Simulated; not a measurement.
# Quasiparticle gap of FeAs2 (Lollingite), part 2 of 3

How far does one-shot GW move the HSE06 gap of FeAs2 (Lollingite)?

HSE06, then G0W0 on it, plane waves, PAW. Known limits of the many-body steps: finite bands, screening cutoff and k mesh; no spin-orbit coupling in G0W0; no spin polarisation.

So far. Step 2 (HSE06 levels on the mesh and at listed points): Over mesh and listed points the gap is 1.336 eV, from k = (0.500, 0.500, 0.500) to k = (0.000, 0.000, 0.250). The least direct gap found is 1.707 eV, at k = (0.000, 0.250, 0.250). On the 4×4×6 mesh alone the same run gives 1.514 eV, so that mesh misses an edge of HSE06: 1.514 − 1.336 = +0.178 eV. The program's warnings for this run: metallic iterate.

In doubt: masses and optical values from hybrid runs of this build are listed as unsure, which bears on the screening that GW takes from such a start; one-shot GW on d or f shells is unsure, so the values of those runs are not to be relied on.

**3. One-shot GW**

G0W0 replaces the xc potential by a self-energy built once from the orbitals of the start. Levels are corrected in the window of bands that the input names, at points of the mesh.

This step: G0W0 on HSE06, plane waves, PAW.

The input, input.yaml:

```yaml
crystal:
  lattice:
    - [5.3012, 0.0, 0.0]
    - [0.0, 5.9858, 0.0]
    - [0.0, 0.0, 2.8822]
  atoms:
    - { symbol: Fe, position: [0.0, 0.0, 0.0] }
    - { symbol: Fe, position: [0.5, 0.5, 0.5] }
    - { symbol: As, position: [0.1763, 0.3624, 0.0] }
    - { symbol: As, position: [0.8237, 0.6376, 0.0] }
    - { symbol: As, position: [0.6763, 0.1376, 0.5] }
    - { symbol: As, position: [0.3237, 0.8624, 0.5] }
kpoints:
  mp_grid: { grid: [4, 4, 6] }
hamiltonian:
  xc: hse06
  pseudopotentials: { kind: paw, source: dft }
scf:
  occupations: { method: fixed }
gw:
  n_empty_bands: 543
  ecut_chi: 190.0
  qp_bands: [v2, c2]
  qp_kpoints: band_edges
  screening: { model: contour_deformation }
```

Launch:

```sh
> dft run input.yaml --threads 4 --pin off --max-ram 138240MiB --backend cuda --events-out ev --progress --plain --runs-dir out --devices 1 --max-vram 26GiB
```

Numbers of over 12 decimals in the logs are rounded to 6 here.

Output:

```text
GPUs: using 1 of 1 available (devices: 1).
[...]
GPU FFT provider: cuFFT
GPU libraries: cuBLAS 13.8.2, cuFFT 12.4.0, cuSOLVER 12.3.4
Crystal: 6 atoms, lattice volume = 91.458 Å³
Basis set: ecut = 844 eV, 5069 PW (Γ)
Bands: 56, of which v1, the nominal top of the filled ones, is band 46 counted from 1 (45 counted from 0)
Symmetry: 8 space group operations
[...]
k-points: 36 of 96
[...]
GPU buffer pool allocated for 97200 grid points (all kernels)
[...]
SCF iter   1: F=—  HF=-28402.372553 eV  |F-HF|=—  |Δ(HF+E_count)|=         —  Δρ=2.67e-1  dr2=9.67e1  ethr=1.00e-1  ⟨swp⟩=4.8  Hψ=5517  notcnv=0
[...]
SCF iter  10: F=-28392.040957 eV  HF=-28392.040966 eV  |F-HF|=8.40e-6  |Δ(HF+E_count)|=   1.20e-3  Δρ=1.09e-4  dr2=7.74e-6  ethr=7.97e-9  ⟨swp⟩=4.0  Hψ=12443  notcnv=0
SCF 1 stopped early in 10 iterations: F = -28392.040957 eV  dr2 = 7.74e-6
[...]
GPU FFT provider: cuFFT
GPU libraries: cuBLAS 13.8.2, cuFFT 12.4.0, cuSOLVER 12.3.4
[...]
GPU buffer pool allocated for 97200 grid points (all kernels)
[...]
Frozen-core exchange: fock
SCF iter   1: F=—  HF=-28391.843510 eV  |F-HF|=—  |Δ(HF+E_count)|=         —  Δρ=1.76e-2  dr2=1.04e-1  ethr=8.42e-8  ⟨swp⟩=7.2  Hψ=11328  notcnv=0
[...]
SCF iter   7: F=-28391.994854 eV  HF=-28391.995222 eV  |F-HF|=3.68e-4  |Δ(HF+E_count)|=   6.26e-5  Δρ=5.62e-4  dr2=3.35e-4  ethr=8.42e-8  ⟨swp⟩=2.7  Hψ=4504  notcnv=0  defer=1
SCF 2 stopped early in 7 iterations: F = -28391.994854 eV  dr2 = 3.35e-4
[...]
hybrid outer 1: dexx = +3.387e-1 eV, tail = 1.28e-3 eV
GPU FFT provider: cuFFT
GPU libraries: cuBLAS 13.8.2, cuFFT 12.4.0, cuSOLVER 12.3.4
GPU buffer pool allocated for 97200 grid points (all kernels)
[...]
Frozen-core exchange: fock
SCF iter   1: F=—  HF=-28391.999150 eV  |F-HF|=—  |Δ(HF+E_count)|=         —  Δρ=2.57e-4  dr2=5.52e-5  ethr=6.95e-6  ⟨swp⟩=2.4  Hψ=4487  notcnv=0
[...]
SCF iter   6: F=-28391.999207 eV  HF=-28391.999207 eV  |F-HF|=1.03e-7  |Δ(HF+E_count)|=   1.70e-7  Δρ=9.79e-6  dr2=9.79e-8  ethr=1.23e-9  ⟨swp⟩=2.8  Hψ=4531  notcnv=0  defer=1
SCF 3 converged in 6 iterations: F = -28391.999207 eV  dr2 = 9.79e-8
[...]
NSCF: frozen V_eff on 36 k-points
Exchange-term sweep: 0 of 36 (spin, k) points
Exchange-term sweep: 2 of 36 (spin, k) points
Exchange-term sweep: 4 of 36 (spin, k) points
Exchange-term sweep: 6 of 36 (spin, k) points
Exchange-term sweep: 8 of 36 (spin, k) points
Exchange-term sweep: 9 of 36 (spin, k) points
Exchange-term sweep: 11 of 36 (spin, k) points
Exchange-term sweep: 13 of 36 (spin, k) points
Exchange-term sweep: 15 of 36 (spin, k) points
Exchange-term sweep: 17 of 36 (spin, k) points
Exchange-term sweep: 18 of 36 (spin, k) points
Exchange-term sweep: 20 of 36 (spin, k) points
Exchange-term sweep: 22 of 36 (spin, k) points
Exchange-term sweep: 24 of 36 (spin, k) points
Exchange-term sweep: 26 of 36 (spin, k) points
Exchange-term sweep: 27 of 36 (spin, k) points
Exchange-term sweep: 29 of 36 (spin, k) points
Exchange-term sweep: 31 of 36 (spin, k) points
Exchange-term sweep: 33 of 36 (spin, k) points
Exchange-term sweep: 35 of 36 (spin, k) points
Exchange-term sweep: 36 of 36 (spin, k) points
G₀W₀ screening: q 1/36
[... further progress lines ...]
[...]
Free energy (F): -28391.999209 eV
Frozen-core exchange: fock
[...]
Internal energy: -28391.999209 eV  (E = F + TS)
E sigma→0 (E₀):  -28391.999209 eV
Fermi energy:    13.886156 eV
[...]
--- Band table (eV; the first three rows and the last of 36) ---
  k-point 0: bands = [... 42 lower, 12.9727, 12.9841, 13.1226, 13.4511, 16.6886, 17.3807, 19.2193, 19.8634]
  k-point 1: bands = [... 42 lower, 12.8283, 12.9524, 12.9568, 13.3742, 15.4678, 16.7477, 17.1415, 18.2566]
  k-point 2: bands = [... 42 lower, 12.5477, 12.7437, 12.7681, 13.3190, 15.4071, 15.6436, 16.4446, 16.6883]
  k-point 35: bands = [... 42 lower, 12.4239, 12.4239, 13.8862, 13.8862, 15.9548, 15.9548, 17.7175, 17.7175]
  guard bands above this table: 6 of the run's 56 bands. The solve was not asked for them (output.publish_guard_bands: true or output.eigenvalues: true publishes all)
--- G₀W₀: contour deformation, 7 samples at zero and on the imaginary axis and 1 off it, 96 q-points, 543 empty bands' worth ---
  eigenvalues of the whole cell's RPA ε∞ on this k-mesh (on a slab, of 1 + 4πα/V) = 14.1714, 14.7749, 14.9923; static W/v taken at q = 0 is 0.067948
  bands read: the sum over 589 bands ends inside a degenerate multiplet in 23 slots, whose members it reads at an even weight; the widest, k=3: bands 589 to 590 (counted from 1) at 1/2 each
  gw.qp_kpoints: band_edges: 36 of 36 stored k-points solved, in 2 passes; an edge of the gap read off the rows below is read off those points alone
    ik  band        ε_KS         Σx   Σc(E_QP)       V_xc       Z   E_QP_lin       E_QP  E_QP is
     0    45     13.1226   -26.9175     1.6885   -25.8044  0.7066    13.6940    13.6979  root
     0    46     13.4511   -32.8501     4.2054   -29.7806  0.6975    14.5696    14.5870  root
     0    47     16.6886   -23.2897    -4.5548   -28.1611  0.7176    17.0065    17.0052  root
     0    48     17.3807   -10.5946    -4.1796   -14.4656  0.7909    17.0731    17.0721  root
     1    45     12.9568   -25.7759     1.6234   -24.6709  0.7122    13.4718    13.4752  root
     1    46     13.3742   -32.8219     4.4116   -29.5650  0.6998    14.5103    14.5290  root
     1    47     15.4678   -17.4371    -4.2072   -21.6783  0.7409    15.5019    15.5019  root
     1    48     16.7477   -22.6273    -4.5061   -27.4183  0.7203    17.0337    17.0326  root
     2    45     12.7681   -17.4777     1.3704   -16.0842  0.7840    12.7450    12.7450  root
     2    46     13.3190   -32.3721     4.4361   -29.0690  0.7018    14.4338    14.4520  root
     2    47     15.4071   -22.6470    -4.7245   -27.6092  0.6975    15.6455    15.6448  root
     2    48     15.6436   -19.7865    -4.1789   -24.1159  0.7254    15.7944    15.7942  root
     3    45     13.0737   -29.8878     4.3052   -26.5753  0.7121    14.0518    14.0665  root
     3    46     13.0737   -29.8878     4.3052   -26.5753  0.7121    14.0518    14.0665  root
     3    47     15.7426   -22.7601    -4.7041   -27.6985  0.6972    15.9776    15.9769  root
     3    48     15.7426   -22.7601    -4.7041   -27.6985  0.6972    15.9776    15.9769  root
     4    45     13.1791   -25.9135     2.3198   -24.1533  0.7232    13.7349    13.7387  root
     4    46     13.3704   -32.2572     4.1784   -29.1843  0.6995    14.4591    14.4759  root
     4    47     16.8536   -21.4895    -4.5656   -26.2841  0.7270    17.0832    17.0825  root
     4    48     17.6420   -14.1773    -4.3112   -18.3806  0.7704    17.5342    17.5340  root
     5    45     13.3757   -32.5935     4.4367   -29.3009  0.7012    14.5015    14.5198  root
     5    46     13.5379   -21.2401     1.6286   -19.8036  0.7659    13.7297    13.7300  root
     5    47     15.6421   -17.5540    -4.0431   -21.6529  0.7432    15.6980    15.6979  root
     5    48     16.6664   -14.5892    -3.8063   -18.3254  0.7693    16.5963    16.5963  root
     6    45     13.2970   -31.6588     4.4780   -28.2760  0.7056    14.3749    14.3921  root
     6    46     13.3117   -17.5633     0.9717   -16.4640  0.7893    13.1840    13.1841  root
     6    47     15.4381   -22.7557    -4.5607   -27.5758  0.6990    15.6983    15.6975  root
     6    48     15.5087   -21.3266    -3.8385   -25.4386  0.7189    15.7830    15.7822  root
     7    45     13.0112   -26.1316     3.1917   -23.5911  0.7312    13.6565    13.6623  root
     7    46     13.0112   -26.1316     3.1917   -23.5911  0.7312    13.6565    13.6623  root
     7    47     15.6931   -23.1052    -4.4254   -27.8222  0.6990    15.9857    15.9846  root
     7    48     15.6931   -23.1052    -4.4254   -27.8222  0.6990    15.9857    15.9846  root
     8    45     13.2721   -29.1574     3.9069   -26.1564  0.7177    14.1669    14.1781  root
     8    46     13.2721   -29.1574     3.9069   -26.1564  0.7177    14.1669    14.1781  root
     8    47     17.5398   -15.2282    -4.2167   -19.4192  0.7661    17.5141    17.5140  root
     8    48     17.5398   -15.2282    -4.2167   -19.4192  0.7661    17.5141    17.5140  root
     9    45     13.5036   -28.0024     3.4192   -25.3627  0.7283    14.2757    14.2831  root
     9    46     13.5036   -28.0024     3.4192   -25.3627  0.7283    14.2757    14.2831  root
     9    47     16.0773   -16.9492    -3.7023   -20.7125  0.7535    16.1383    16.1383  root
     9    48     16.0773   -16.9492    -3.7023   -20.7125  0.7535    16.1383    16.1383  root
[...]
33    45     13.6690   -19.1679     1.4233   -17.7833  0.7829    13.7077    13.7077  root
    33    46     13.6690   -19.1679     1.4233   -17.7833  0.7829    13.7077    13.7077  root
    33    47     16.3678   -20.2939    -4.3586   -24.8447  0.7376    16.5604    16.5600  root
    33    48     16.3678   -20.2939    -4.3586   -24.8447  0.7376    16.5604    16.5600  root
    34    45     13.3251   -23.4961     2.7145   -21.2037  0.7528    13.7451    13.7472  root
    34    46     13.3251   -23.4961     2.7145   -21.2037  0.7528    13.7451    13.7472  root
    34    47     15.7657   -21.0597    -5.0311   -26.2077  0.7090    15.8828    15.8826  root
    34    48     15.7657   -21.0597    -5.0311   -26.2077  0.7090    15.8828    15.8826  root
    35    45     13.8862   -19.2782     1.5135   -17.7693  0.7840    13.8907    13.8907  root
    35    46     13.8862   -19.2782     1.5135   -17.7693  0.7840    13.8907    13.8907  root
    35    47     15.9548   -22.4505    -5.3842   -27.9741  0.6910    16.0945    16.0942  root
    35    48     15.9548   -22.4505    -5.3842   -27.9741  0.6910    16.0945    16.0942  root
```

Run time: 5.6 min. Hardware: 1 × NVIDIA H100 80GB HBM3 (shared by 3 runs) with 4 threads of AMD EPYC 7R13 (Zen 3), shared host; peak memory 5.9 GiB.

This step gave:

* bands summed: 589
* RPA ε∞ on this mesh (eigenvalues): 14.17, 14.77, 14.99
* plane waves in the screening matrix: 549
* q-points in the mesh: 96
* G0W0 gap over the corrected points: 0.9149 eV
* k of the valence top: 0, 0, 0
* k of the conduction bottom: 0, 0, 0.1667
* starting gap on the mesh: 1.521 eV
* Z at the valence top: 0.6975
* Z at the conduction bottom: 0.7409
* least direct G0W0 gap over the corrected points: 0.9729 eV

Over all 36 irreducible mesh points the G0W0 gap is 0.915 eV, from k = Γ to k = (0.000, 0.000, 0.167). The HSE06 gap of this run on the mesh is 1.521 eV. Other states bound it: the two that bound the G0W0 gap lie 2.017 eV apart in HSE06, so state for state the correction is 0.915 − 2.017 = −1.102 eV, while gap against gap it is 0.915 − 1.521 = −0.606 eV. The start of this run differs from the step before in files (soft_1 PAW and hard PAW) and plane-wave cutoff (420 eV and 844 eV). The program's warnings for this run: metallic iterate.

Labels follow the order of the start: v1 is the top filled band, c1 the lowest empty one; levels that stay degenerate share a row, the window can cut a multiplet, doubted levels are not marked in this list, bands outside the window were not corrected, and the list may be a part of the corrected levels. The levels before and after the correction (eV, zero at the valence-band top of each column):

```tsv
	conduction bottom	valence top
HSE06	1.52	0.00
G0W0	0.91	0.00
```

```tsv
	level	occupation	energy (eV)
HSE06	Γ v2	2	-0.764
HSE06	Γ v1	2	-0.435
HSE06	Γ c1	0	2.802
HSE06	Γ c2	0	3.495
HSE06	(0 0 0.167) v2	2	-0.929
HSE06	(0 0 0.167) v1	2	-0.512
HSE06	(0 0 0.167) c1	0	1.582
HSE06	(0 0 0.167) c2	0	2.862
G0W0	Γ v2	2	-0.889
G0W0	Γ v1	2	0.000
G0W0	Γ c1	0	2.418
G0W0	Γ c2	0	2.485
G0W0	(0 0 0.167) v2	2	-1.112
G0W0	(0 0 0.167) v1	2	-0.058
G0W0	(0 0 0.167) c1	0	0.915
G0W0	(0 0 0.167) c2	0	2.446
```

The parts of the quasiparticle energy for the two states that bound the G0W0 gap, in eV on the run's own scale (QP = start + Σx + Σc − Vxc, with Σc at the quasiparticle energy):

```tsv
edge	k	band	start	Σx	Σc	Vxc	Z	QP
valence top	Γ	46	13.451	−32.850	4.205	−29.781	0.698	14.587
conduction bottom	(0.000, 0.000, 0.167)	47	15.468	−17.437	−4.207	−21.678	0.741	15.502
```

For a hybrid start, Vxc holds its share of exact exchange.

[end of part 2 of 3]

[Paths, hosts, dates, memory and timing lines, banners, echoed tables and standing remarks are left out of the program output.]

[Logs are printed without paths, hosts, clocks, repeated set-up lines and the standing remarks that a program may print on its own settings, such as how far it seeks lower states.]

[Runs of the session that timed out or met a known fault of the program may be left out.]

[Cells called generated may have been cut or substituted from an entry of the Crystallography Open Database or the Materials Project.]

[Hosts, paths, dates, database ids (printed as entryN), source tags and the programs' standing remarks are cut or masked in the printed files.]

[Where an RPA ε∞ is given, it is that of the G0W0 mesh and is not shown converged in it. Names of k-points follow the symmetry that the program found, which can be lower than the space group named. Band edges on a path are those of the sampled points; other points can move an edge, and change direct to indirect where valleys lie close.]

[Hybrid gaps are those of their k-mesh and are not shown converged in it.]
